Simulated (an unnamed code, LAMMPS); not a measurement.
**What do other settings change for amorphous poly(p-phenylene) (as short chains C26H22) at 500 K (144 atoms)?**

Density of this cell: 1.03 g/cm³. The cell holds 144 atoms: 78 C and 66 H. Cell: a = 11.754 Å, b = 11.754 Å, c = 11.754 Å, α = 90.0°, β = 90.0°, γ = 90.0°. 3 poly(p-phenylene) chains of 4 units with methyl end groups placed at random, at 1.03 g/cm³; overlaps pushed apart, then 20 ps at 800 K with MMFF94 bonds, angles, torsions, charges and radii (Halgren, J. Comput. Chem. 17, 490 (1996)) in harmonic and 12-6 forms. Snapshot after 30 ps at 500 K and fixed volume.

Geometry: as in the input.

Reference run: Kohn-Sham DFT, PBE+D3(BJ), PAW (set soft_2), plane waves (unnamed code), cutoff 420 eV, Γ point, fixed occupations.

```
r.m.s. force component                           : 1.123 eV/Å
pressure                                         : 3.156 GPa
gap (highest filled to lowest empty level) : 3.002 eV
SCF cycles                                       : 9
time                                             : 19 s on 4 threads of Arm Neoverse V2, shared host
```

Q: Estimate how much each variant changes the results, and its time and memory.
- functional RPBE+D3(BJ)
- r2SCAN+rVV10 (500 eV)
- own harder PAW set (820 eV)
- cutoff 500 eV
- scf.mixing.preconditioner = "resta"

Each row is set against the plane-wave reference (Kohn-Sham DFT, PBE+D3(BJ), PAW (set soft_2), plane waves; r.m.s. force component 1.12 eV/Å). Energies are set beside the reference only for runs with its functional, potentials and electron count. The program adds a Pulay correction for the finite basis to its stress, so pressure follows the cutoff otherwise than in a code without one. Times are for 4 threads of Arm Neoverse V2, shared host. The reference's time includes ELF and grids, which some other runs skip.

```
                                run  Δ force, r.m.s. (meV/Å)  share of r.m.s. force (%)  Δ energy (meV/atom)  Δ pressure (GPa)  Δ gap (eV)  cycles     time  host memory (GiB)
                          reference                        -                          -                    -                 -           -       9     19 s                1.7
             functional RPBE+D3(BJ)                     61.5                       5.48                    -             0.305      0.0229       9     18 s                1.7
              r2SCAN+rVV10 (500 eV)                     92.9                       8.28                    -             -1.47       0.205      10  2.2 min                4.9
        own harder PAW set (820 eV)                     3.77                      0.336                    -           -0.0249     -0.0012      12     54 s                4.3
                      cutoff 500 eV                     3.80                      0.338                -2.52           -0.0107     -2.0e-4       9     23 s                2.2
scf.mixing.preconditioner = "resta"                        0                          0                    0                 0           0       9     18 s                1.7
```

Scf.mixing.preconditioner = "resta" had no effect here: forces stay within 0.002 meV/Å and the energy within 0.002 meV/atom. Among the changes of functional, dispersion, potentials or spin set against this reference, r2SCAN+rVV10 (500 eV) moves the forces most, by 93 meV/Å r.m.s. (8.3 %). The setting cutoff 500 eV changes forces by 3.8 meV/Å r.m.s. 

[Logs are printed without paths, hosts, clocks, repeated set-up lines and the standing remarks that a program may print on its own settings, such as how far it seeks lower states.]

[Hosts, paths, dates, database ids (printed as entryN), source tags and the programs' standing remarks are cut or masked in the printed files.]

[The MMFF94 radii named for the starting cell were scaled by 0.96; in molecules described by MMFF94, hydrogen bound to N, O or S took a small fixed 12-6 site in their place.]
